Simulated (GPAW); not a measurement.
# The (100) face of bcc Na (8-atom slab): surface electronic structure, part 3 of 5

How far below the vacuum do the levels of the (100) face of bcc Na (8-atom slab) lie, and where along the normal do they sit?

GPAW 26.7.0; DFT, PBEsol, PAW datasets of GPAW, plane waves, scalar-relativistic.

So far, work function, upper face (eV): step 3 (relaxation) 2.66.

**4. Bands by layer**

The main run: bands along the zone's path, each state's share in the top and middle regions, the DOS and the planar potential.

The input, run.py:

```python
import json
import numpy as np
from ase import Atoms
from ase.parallel import paropen
from gpaw import GPAW, PW, FermiDirac, Mixer, MixerDif, setup_paths

setup_paths.insert(0, '.')
atoms = Atoms(['Na', 'Na', 'Na', 'Na', 'Na', 'Na', 'Na', 'Na'],
              cell=[[4.282, 0.0, 0.0], [0.0, 4.282, 0.0], [0.0, 0.0, 27.987]],
              scaled_positions=[[1.0, 1.0, 0.763994], [0.5, 0.5, 0.691186], [1.0, 1.0, 0.616213], [0.5, 0.5, 0.53825], [1.0, 1.0, 0.46175], [0.5, 0.5, 0.383785], [1.0, 1.0, 0.308812], [0.5, 0.5, 0.236007]],
              pbc=(True, True, True))
params = dict(mode=PW(420),
              xc='PBEsol',
              kpts={'size': (10, 10, 1), 'gamma': True},
              occupations=FermiDirac(0.05),
              nbands=-18,
              maxiter=200,
              txt='gs.txt',
              mixer=Mixer(0.05, 8, 80))
atoms.calc = calc = GPAW(**params)
atoms.get_potential_energy()
ef = calc.get_fermi_level()
nk, ns = len(calc.get_ibz_k_points()), calc.get_number_of_spins()
out = dict(free=atoms.get_potential_energy(force_consistent=True), ef=ef, nel=calc.get_number_of_electrons(), cell=atoms.cell[:], frac=atoms.get_scaled_positions(wrap=False),
           eig=[[calc.get_eigenvalues(k, s) for k in range(nk)] for s in range(ns)], forces=atoms.get_forces(apply_constraint=False))
out['v'] = calc.get_electrostatic_potential().mean(axis=(0, 1))
out['site_potential'] = calc.get_atomic_electrostatic_potentials()
dos = calc.dos(shift_fermi_level=False)
e = ef + np.arange(-30, 12, 0.05)
out['e'], out['dos'] = e - ef, dos.raw_dos(e, width=0.15)
kpts = [[0.5, 0.5, 0.0], [0.475, 0.475, 0.0], [0.45, 0.45, 0.0], [0.425, 0.425, 0.0], ..., [0.5, 0.464286, 0.0]]  # list cut here
bands = calc.fixed_density(kpts=kpts, symmetry='off', txt='bands.txt', convergence={'bands': -4})
out['band_e'] = [[bands.get_eigenvalues(k, s) for k in range(len(kpts))] for s in range(ns)]
bands.write('bands.gpw', mode='all')
with paropen('out.json', 'w') as f:
    json.dump(out, f, default=lambda a: a.tolist())
```

Started as:

```bash
$ gpaw-setup -f PBEsol Na > setup.log
$ OMP_NUM_THREADS=1 mpirun -n 4 gpaw python run.py > run.log
```

Output:

```text
__  _  _
 | _ |_)|_||  |
 |__||  | ||/\| - 26.7.0

units:  Angstrom and eV
cores:  4
OpenMP: True

Versions:

Paths:

Git-hashes:

OMP_NUM_THREADS: 1

Environment variables:
  GPAW_CPUPY:          False
  GPAW_DEBUG:          False
  GPAW_MPI_BACKEND:    cgpaw
  GPAW_MPI_OPTIONS:    None
  GPAW_NO_C_EXTENSION: False
  GPAW_NO_GPU_MPI:     False
  GPAW_TRACE:          False
  GPAW_USE_GPUS:       False

Input parameters:
  mode=PW(ecut=420.0),
  kpts=MonkhorstPack(size=(10, 10, 1), gamma=True),
  maxiter=200,
  mixer=Pulay(name='pulay', nmaxold=8, beta=0.05, weight=80, sigma=0.015, g_ss=None),
  nbands=-18,
  occupations=Occupations(name='fermi-dirac', width=0.05, fixmagmom=False),
  xc=XC(name='PBEsol')

Diagonalizing LCAO Hamiltonian
Converting LCAO to pw mode
    .----------.
   /|          |
  / |          |
 *  |          |
 |  |          |
 |  |          |
 |  |          |
 |  |          |
 |  |          |
 |  |          |
 |  |          |
 Na |          |
 |  |   Na     |
 |  |          |
 |  |          |
 |  |          |
 Na |          |
 |  |   Na     |
 |  |          |
 |  |          |
 |  |          |
 Na |          |
 |  |   Na     |
 |  |          |
 |  |          |
 |  |          |
 |  |          |
 Na |   Na     |
 |  |          |
 |  |          |
 |  |          |
 |  |          |
 |  |          |
 |  |          |
 |  .----------.
 | /          /
 |/          /
 *----------*

Atoms  # Å, Bohr magnetons
|   | symbol |        x |        y |         z |    initial magnetic moments |
|---|--------|----------|----------|-----------|-----------------------------|
| 0 |     Na | 4.282000 | 4.282000 | 21.381900 | ( 0.0000,  0.0000,  0.0000) |
| 1 |     Na | 2.141000 | 2.141000 | 19.344223 | ( 0.0000,  0.0000,  0.0000) |
| 2 |     Na | 4.282000 | 4.282000 | 17.245953 | ( 0.0000,  0.0000,  0.0000) |
| 3 |     Na | 2.141000 | 2.141000 | 15.064003 | ( 0.0000,  0.0000,  0.0000) |
| 4 |     Na | 4.282000 | 4.282000 | 12.922997 | ( 0.0000,  0.0000,  0.0000) |
| 5 |     Na | 2.141000 | 2.141000 | 10.740991 | ( 0.0000,  0.0000,  0.0000) |
| 6 |     Na | 4.282000 | 4.282000 |  8.642721 | ( 0.0000,  0.0000,  0.0000) |
| 7 |     Na | 2.141000 | 2.141000 |  6.605128 | ( 0.0000,  0.0000,  0.0000) |

Unit cell  # Å
| periodic |        x |        y |         z |   lengths |    angles |
|----------|----------|----------|-----------|-----------|-----------|
|      yes | 4.282000 | 0.000000 |  0.000000 |  4.282000 | 90.000000 |
|      yes | 0.000000 | 4.282000 |  0.000000 |  4.282000 | 90.000000 |
|      yes | 0.000000 | 0.000000 | 27.987000 | 27.987000 | 90.000000 |

Number of symmetries: 8
Symmetry operations  # r_c * U_cc + t_c -> r_c
|   | kind |            matrix            |
|---|------|------------------------------|
| 0 |  E   |  1, 0, 0,  0, 1, 0,  0, 0, 1 |
| 1 |  σ   |  1, 0, 0,  0,-1, 0,  0, 0, 1 |
| 2 |  σ   |  0, 1, 0,  1, 0, 0,  0, 0, 1 |
| 3 |  C4  |  0, 1, 0, -1, 0, 0,  0, 0, 1 |
| 4 |  C4  |  0,-1, 0,  1, 0, 0,  0, 0, 1 |
| 5 |  σ   |  0,-1, 0, -1, 0, 0,  0, 0, 1 |
| 6 |  σ   | -1, 0, 0,  0, 1, 0,  0, 0, 1 |
| 7 |  C2  | -1, 0, 0,  0,-1, 0,  0, 0, 1 |

BZ-sampling:
  Number of BZ points: 100
  Number of IBZ points: 21

  Monkhorst-Pack size: [10, 10, 1]
  Monkhorst-Pack shift: [0.05, 0.05, 0.0]

K-points  # in reciprocal-cell coordinates
|     |                                coordinates |     weight |
|-----|--------------------------------------------|------------|
|   0 | (  0.00000000,   0.00000000,   0.00000000) | 0.01000000 |
|   1 | (  0.10000000,   0.00000000,   0.00000000) | 0.04000000 |
|   2 | (  0.10000000,   0.10000000,   0.00000000) | 0.04000000 |
|   3 | (  0.20000000,   0.00000000,   0.00000000) | 0.04000000 |
|   4 | (  0.20000000,   0.10000000,   0.00000000) | 0.08000000 |
|   5 | (  0.20000000,   0.20000000,   0.00000000) | 0.04000000 |
|   6 | (  0.30000000,   0.00000000,   0.00000000) | 0.04000000 |
|   7 | (  0.30000000,   0.10000000,   0.00000000) | 0.08000000 |
|   8 | (  0.30000000,   0.20000000,   0.00000000) | 0.08000000 |
|   9 | (  0.30000000,   0.30000000,   0.00000000) | 0.04000000 |
| ... |                                            |            |
|  20 | (  0.50000000,   0.50000000,   0.00000000) | 0.01000000 |

Plane wave coefficients: 10084
Cutoff: 420.0 eV

Spin-components: 1 (collinear spins)
Bands:           46
Projectors:      40
Spin-degeneracy: 2
Datatype:        complex128

  Storage: CPU
  Wave functions: 154_019_040 bytes (38_504_760 per core)
  Projectors: 73_661_280 bytes (18_415_320 per core)

Parallelization:
  kpt:    4
  domain: 1
  band:   1

Density:
  Valence electrons: 56.0
  Components: 1
  Grid points: [ 21  21 135]
  Charge: 0.0  # |e|

Potential:
  Grid points: [ 21  21 135]

species:
  Na:
    name:    Sodium
    Z:       11.0
    valence: 7
    core:    4
    charge:  0.0  # [|e|]
    compensation charges:
      type: gauss
      rc: 0.37  # [Å]
      lmax: 2
    cutoffs:
      filter: 2.17  # [Å]
      core: 2.59  # [Å]
    projectors
    | kind |    occ | energy [eV] | rcut [Å] |
    |------|--------|-------------|----------|
    |   3s |  1.000 |      -2.705 |    1.201 |
    |   2p |  6.000 |     -28.654 |    1.217 |
    |   3p |  0.000 |      -0.730 |    1.217 |
    |    s |        |      24.506 |    1.201 |
    |    d |        |       0.000 |    1.238 |

    Using partial waves for Na as LCAO basis

Reference energy: -35263.860166  # eV

eigensolver:
  PPCG
  Converge bands: occupied
  niter=2

density mixing:
  Pulay-Mixer
  Linear mixing parameters: 0.05
  Old densities: 8
  Fourier metric: weight=80, sigma=0.015

occupation numbers:
  Fermi-Dirac:
    width: 0.0500  # eV

poisson solver:
  ecut: 3360.0  # eV

xc functional:
  name: PBEsol with 2 nearest neighbor stencil

Initialization done in: 3.664 s

convergence criteria:
- Maximum [total energy] change in last 3 cyles: 0.0005 eV / valence electron
- Maximum integral of absolute [dens]ity change: 0.0001 electrons / valence electron
- Maximum integral of absolute [eigenst]ate change: 4e-08 eV^2 / valence electron
maximum number of iterations: 200

SCF iterations
|iter     |     time |      energy | eigst |  dens |
|---------|----------|-------------|-------|-------|
|iter:   1|       0s |  -10.839789 | -0.53 |       |
|iter:   2|       5s |  -10.772872 | -2.30 | -1.53 |
|iter:   3|      10s |  -10.751431 | -3.39 | -1.60 |
|iter:   4|      15s |  -10.706871 | -3.34 | -1.64 |
|iter:   5|      21s |  -10.695941 | -3.65 | -1.83 |
|iter:   6|      26s |  -10.695364c| -3.40 | -2.01 |
|iter:   7|      32s |  -10.695018c| -4.27 | -2.37 |
|iter:   8|      37s |  -10.693647c| -4.57 | -2.48 |
|iter:   9|      44s |  -10.693598c| -5.37 | -2.98 |
|iter:  10|      50s |  -10.693338c| -5.12 | -3.07 |
|iter:  11|      55s |  -10.693342c| -5.83 | -3.64 |
|iter:  12|      61s |  -10.693344c| -6.72 | -4.06c|
|iter:  13|      66s |  -10.693349c| -7.16 | -4.24c|
|iter:  14|      70s |  -10.693349c| -8.15c| -4.69c|

Converged in 14 steps
SCF loop duration: 75.387 s (5.385 s/step)
Energy contributions relative to reference atoms: (reference = -35263.860166)

Energy contributions:
  Kinetic:           7.281573
  Coulomb:          -6.731411
  Zero:             -0.272719
  External:          0.000000
  Xc:              -10.952511
  Entropy:          -0.036563
  Spinorbit:         0.000000
  ----------------------------
  Free energy:     -10.711630
  Extrapolated:    -10.693349

dipole moment: (-16.063544, -16.063544, -0.000194)  # |e|*Ang

Fermi level: -0.912
Eigenvalues  # (at kpt = [0.000, 0.000, 0.000])
| band index |      eig [eV] | occ [0-2] |
|------------|---------------|-----------|
|          0 |       -26.194 |     2.000 |
|        ... |               |           |
|         21 |       -25.789 |     2.000 |
|         22 |       -25.788 |     2.000 |
|         23 |       -25.788 |     2.000 |
|         24 |        -3.968 |     2.000 |
|         25 |        -3.695 |     2.000 |
|         26 |        -3.169 |     2.000 |
|         27 |        -2.457 |     2.000 |
|         28 |        -1.635 |     2.000 |
|         29 |        -0.751 |     0.077 |
|         30 |         0.111 |     0.000 |
|         31 |         1.023 |     0.000 |
|         32 |         1.432 |     0.000 |
|         33 |         2.587 |     0.000 |
|         34 |         2.629 |     0.000 |
|         35 |         3.868 |     0.000 |
|         36 |         3.868 |     0.000 |
|        ... |               |           |
|         45 |         5.468 |     0.000 |

No gap
No difference between direct/indirect transitions

Forces  # eV/Ang
|       x |       y |        z |
|---------|---------|----------|
| 0.00000 | 0.00000 | -0.01808 |  # Na   0
| 0.00000 | 0.00000 | -0.02757 |  # Na   1
| 0.00000 | 0.00000 | -0.02964 |  # Na   2
| 0.00000 | 0.00000 |  0.01033 |  # Na   3
| 0.00000 | 0.00000 | -0.01024 |  # Na   4
| 0.00000 | 0.00000 |  0.02964 |  # Na   5
| 0.00000 | 0.00000 |  0.02748 |  # Na   6
| 0.00000 | 0.00000 |  0.01799 |  # Na   7

Force computation time: 0.642  # s
```

Elapsed: 2.9 min, on 4 MPI ranks of Intel Xeon Platinum 8259CL at 2.50GHz (Skylake/Cascade Lake), shared host.

Numbers from this step:

```
free energy               : -10.71 eV
Fermi energy              : -0.9116 eV
work function, upper face : 2.639 eV
work function, lower face : 2.639 eV
DOS at the Fermi level    : 4.442 states/eV/cell
```

A(k,E), total over k along the path and E. Zero: Fermi level.

Ten even steps from '0' (0.01 eV⁻¹) to '9' (7.91 eV⁻¹), each cell a mean:
```
556444555310002333322322248555
675445554222222433232233324876
776666531111211233322222233587
976654211111111123332333223469
764321111111111113323222333457
232211111111111111333333344542
012211111111111111144344455310
001221111111111111224455531000
000122111111111111123432100000
000012221111111112221000000000
000000222221112222200000000000
000000012222222221000000000000
000000000112222100000000000000
000000000000000000000000000000
000000000000000000000000000000
000000000000000000000000000000
000000000000000000000000000000
000000000000000000000000000000
000000000000000000000000000000
000000000000000000000000000000
000000000000000000000000000000
000000000000000000000000000000
```
Columns: k along the path (Å⁻¹) from 0 to 2.50; rows upwards: E (eV) from -7.7 to 3.07.

A(k,E), top over k along the path and E. Zero: Fermi level.

Ten even steps from '0' (0.00 eV⁻¹) to '9' (1.95 eV⁻¹), each cell a mean:
```
667555665310001333333332248666
776556554221112343233344434877
876676531122222234323222343488
976654222211111233343444323469
654322221112221113433223333556
133211112221112221343433345531
012221121111111112144445555200
001222111121112111224555531000
000122211111111111223322100000
000002221111111112221000000000
000000222222222222200000000000
000000012222222221000000000000
000000000111211100000000000000
000000000000000000000000000000
000000000000000000000000000000
000000000000000000000000000000
000000000000000000000000000000
000000000000000000000000000000
000000000000000000000000000000
000000000000000000000000000000
000000000000000000000000000000
000000000000000000000000000000
```
Columns: k along the path (Å⁻¹) from 0 to 2.50; rows upwards: E (eV) from -7.7 to 3.07.

A(k,E), middle over k along the path and E. Zero: Fermi level.

Values in eV⁻¹, 12 rows by 16 columns, each cell a mean:
```
1.54 1.51 1.06 1.22 1.21 0.41 0.17 0.32 0.78 0.67 0.56 0.60 0.62 0.91 1.84 1.52
2.47 1.73 1.65 1.18 0.47 0.27 0.24 0.26 0.63 0.76 0.64 0.59 0.57 0.61 1.29 2.52
1.88 1.32 0.75 0.42 0.34 0.30 0.27 0.28 0.37 0.85 0.78 0.77 0.81 0.97 1.19 1.86
0.40 0.74 0.55 0.40 0.31 0.31 0.30 0.31 0.31 0.47 1.09 1.06 1.08 1.36 1.23 0.38
0.08 0.34 0.68 0.54 0.44 0.38 0.34 0.36 0.42 0.52 0.80 1.30 1.18 0.65 0.16 0.08
0.04 0.06 0.31 0.68 0.56 0.53 0.54 0.54 0.53 0.67 0.50 0.17 0.12 0.08 0.05 0.04
0.02 0.03 0.05 0.17 0.54 0.68 0.70 0.69 0.62 0.30 0.07 0.05 0.04 0.03 0.03 0.02
0.02 0.02 0.02 0.03 0.06 0.12 0.17 0.14 0.08 0.04 0.03 0.02 0.02 0.02 0.02 0.02
0.01 0.01 0.01 0.02 0.02 0.03 0.03 0.03 0.02 0.02 0.01 0.01 0.01 0.01 0.01 0.01
0.01 0.01 0.01 0.01 0.01 0.01 0.01 0.01 0.01 0.01 0.01 0.01 0.01 0.01 0.01 0.01
0.01 0.01 0.01 0.01 0.01 0.01 0.01 0.01 0.01 0.01 0.01 0.01 0.01 0.01 0.01 0.01
0.01 0.01 0.01 0.01 0.01 0.01 0.01 0.01 0.01 0.01 0.01 0.01 0.01 0.01 0.01 0.01
```
Columns: k along the path (Å⁻¹) from 0 to 2.50; rows upwards: E (eV) from -7.7 to 3.07.

Peaks of A(k,E) at the labelled points: for each region the eleven nearest the zero at most, each over 6 % of that point's highest, and the highest may be left out; weight and spread sum the levels within three half widths or 0.3 eV, so near peaks share levels. Peaks of the spectral function, the first 40 of 57 rows:

| point | weight on | E (eV) | A (1/eV) | weight near the peak | rms spread of levels (eV) |
| --- | --- | --- | --- | --- | --- |
| M | total | 1.52 | 9.057 | 10 | 0.328 |
| M | total | 2.1 | 6.847 | 10 | 0.423 |
| M | total | 2.64 | 5.123 | 6 | 0.328 |
| M | total | 2.98 | 4.472 | 4 | 0.186 |
| M | top | 1.12 | 1.786 | 2.352 | 0.264 |
| M | top | 1.52 | 2.418 | 2.595 | 0.332 |
| M | top | 2.1 | 1.766 | 2.791 | 0.436 |
| M | top | 2.64 | 1.475 | 1.647 | 0.318 |
| M | top | 2.98 | 1.226 | 1.152 | 0.186 |
| M | middle | 0.86 | 2.548 | 2.54 | 0.205 |
| M | middle | 1.28 | 3.122 | 3.711 | 0.286 |
| M | middle | 1.5 | 3.045 | 3.485 | 0.33 |
| M | middle | 2.1 | 2.726 | 3.433 | 0.394 |
| M | middle | 2.62 | 1.597 | 2.758 | 0.366 |
| M | middle | 2.98 | 1.225 | 1.078 | 0.186 |
| Γ | total | -2.82 | 2.453 | 3 | 0.332 |
| Γ | total | -2.26 | 2.058 | 2 | 0.263 |
| Γ | total | -1.54 | 1.909 | 1 | 0 |
| Γ | total | -0.72 | 1.854 | 1 | 0 |
| Γ | total | 0.16 | 1.841 | 1 | 0 |
| Γ | total | 1.02 | 1.846 | 1 | 0 |
| Γ | total | 1.96 | 2.07 | 2 | 0.204 |
| Γ | total | 2.32 | 2.063 | 2 | 0.204 |
| Γ | top | -2.78 | 0.645 | 0.748 | 0.315 |
| Γ | top | -2.26 | 0.608 | 0.614 | 0.263 |
| Γ | top | -1.54 | 0.494 | 0.254 | 0 |
| Γ | top | -0.72 | 0.522 | 0.281 | 0 |
| Γ | top | 0.16 | 0.605 | 0.337 | 0 |
| Γ | top | 1.02 | 0.568 | 0.312 | 0 |
| Γ | top | 1.94 | 0.571 | 0.45 | 0.193 |
| Γ | top | 2.3 | 0.379 | 0.45 | 0.193 |
| Γ | middle | -3.04 | 1.045 | 0.735 | 0.116 |
| Γ | middle | -2.26 | 0.73 | 0.542 | 0.246 |
| Γ | middle | -1.54 | 0.71 | 0.386 | 0 |
| Γ | middle | -0.72 | 0.459 | 0.236 | 0 |
| Γ | middle | 0.16 | 0.504 | 0.278 | 0 |
| Γ | middle | 1.02 | 0.437 | 0.238 | 0 |
| Γ | middle | 1.94 | 0.373 | 0.3 | 0.198 |
| Γ | middle | 2.32 | 0.274 | 0.3 | 0.198 |
| X | total | -0.76 | 4.979 | 6 | 0.322 |

The planar mean, electrostatic potential oscillates, so the rows of the table below give means over windows of 2.07 Å about each position, cut where the curve ends. Its maxima inside the range that stand out by 2 % of the span (Å: eV): 7.7: 0.766, 9.7: 0.855, 11.8: 1.05, 14.0: 0.979, 16.2: 1.05, 18.2: 0.855, 20.3: 0.766. Its minima: 6.6: -1.66, 8.6: -1.48, 10.8: -1.46, 13.0: -1.45, 15.0: -1.45, 17.2: -1.46, 19.4: -1.48, 21.4: -1.66.

From the Fermi level. Table of planar mean, electrostatic potential by z; means over each step:

| z (Å) | planar mean, electrostatic potential (eV) |
| --- | --- |
| 1.03 | 2.64 |
| 3.10 | 2.61 |
| 5.17 | 1.66 |
| 7.24 | -0.299 |
| 9.31 | -0.158 |
| 11.38 | -0.0277 |
| 13.45 | -0.0827 |
| 15.52 | -0.0589 |
| 17.59 | -0.148 |
| 19.66 | -0.209 |
| 21.73 | -0.0361 |
| 23.80 | 2.44 |
| 25.87 | 2.63 |

The DOS by E, zero at the Fermi level; read off at these points:

| E (eV) | DOS (states/eV/cell) |
| --- | --- |
| -4.35 | 0 |
| -4.05 | 0 |
| -3.85 | 0 |
| -3.55 | 0 |
| -3.35 | 0.002 |
| -3.05 | 0.405 |
| -2.75 | 1.27 |
| -2.55 | 1.32 |
| -2.25 | 1.97 |
| -2.05 | 2.26 |
| -1.75 | 2.07 |
| -1.55 | 2.85 |
| -1.45 | 3.35 |
| -1.25 | 2.70 |
| -0.95 | 3.11 |
| -0.75 | 4.23 |
| -0.45 | 2.89 |
| -0.25 | 4.05 |
| -0.05 | 4.51 |
| 0.05 | 4.36 |
| 0.35 | 4.18 |
| 0.55 | 5.68 |
| 0.85 | 4.72 |
| 1.05 | 4.93 |
| 1.35 | 6.04 |
| 1.55 | 5.11 |
| 1.85 | 4.62 |
| 2.15 | 7.11 |
| 2.35 | 7.29 |
| 2.45 | 7.33 |
| 2.65 | 5.96 |
| 2.85 | 6.82 |
| 3.15 | 7.67 |

Electrostatic potential energy averaged over the atom's compensation charge by atom:

| atom | electrostatic potential energy averaged over the atom's compensation charge (eV) |
| --- | --- |
| Na1 | -30.3 |
| Na2 | -29.9 |
| Na3 | -30.0 |
| Na4 | -29.9 |
| Na5 | -29.9 |
| Na6 | -30.0 |
| Na7 | -29.9 |
| Na8 | -30.3 |

States with weight above 0.08 nearest the zero at M of the zone, within the window kept, -3.1 to 3.1 eV (levels that the program groups as degenerate share a row):

| E (eV) | weight, total | weight, top | weight, middle |
| --- | --- | --- | --- |
| 0.82 | 2.00 | 0.28 | 1.11 |
| 1.06 | 2.00 | 0.62 | 0.34 |
| 1.26 | 2.00 | 0.29 | 1.09 |
| 1.53 | 2.00 | 0.56 | 0.41 |
| 1.54 | 2.00 | 0.60 | 0.76 |
| 2.03 | 2.00 | 0.52 | 0.88 |
| 2.22 | 2.00 | 0.49 | 0.80 |
| 2.65 | 2.00 | 0.61 | 0.58 |
| 3.02 | 2.00 | 0.54 | 0.49 |

States with weight above 0.08 nearest the zero at Γ of the zone, within the window kept, -3.1 to 3.1 eV (levels that the program groups as degenerate share a row):

| E (eV) | weight, total | weight, top | weight, middle |
| --- | --- | --- | --- |
| -3.06 | 1.00 | 0.13 | 0.56 |
| -2.78 | 1.00 | 0.31 | 0.17 |
| -2.26 | 1.00 | 0.31 | 0.37 |
| -1.54 | 1.00 | 0.25 | 0.39 |
| -0.72 | 1.00 | 0.28 | 0.24 |
| 0.16 | 1.00 | 0.34 | 0.28 |
| 1.02 | 1.00 | 0.31 | 0.24 |
| 1.94 | 1.00 | 0.30 | 0.19 |
| 2.34 | 1.00 | 0.15 | 0.11 |

States with weight above 0.08 nearest the zero at X of the zone, within the window kept, -3.1 to 3.1 eV (levels that the program groups as degenerate share a row):

| E (eV) | weight, total | weight, top | weight, middle |
| --- | --- | --- | --- |
| -0.98 | 2.00 | 0.28 | 1.11 |
| -0.72 | 2.00 | 0.60 | 0.36 |
| -0.21 | 2.00 | 0.60 | 0.76 |
| 0.48 | 2.00 | 0.52 | 0.75 |
| 1.30 | 2.00 | 0.59 | 0.43 |
| 2.19 | 2.00 | 0.64 | 0.61 |
| 3.05 | 2.00 | 0.63 | 0.47 |

The largest force component on a free atom is 0.030 eV/Å, so the atoms are at rest for these settings too.

(Continued in part 4 of 5.)

[Logs are printed without paths, hosts, clocks, repeated set-up lines and the standing remarks that a program may print on its own settings, such as how far it seeks lower states.]

[Hosts, paths, dates, database ids (printed as entryN), source tags and the programs' standing remarks are cut or masked in the printed files.]

[Maps of the electrostatic potential energy from the unnamed code leave out the sawtooth potential of an applied field or a dipole correction, so their vacuum need not be flat; work functions include it.]
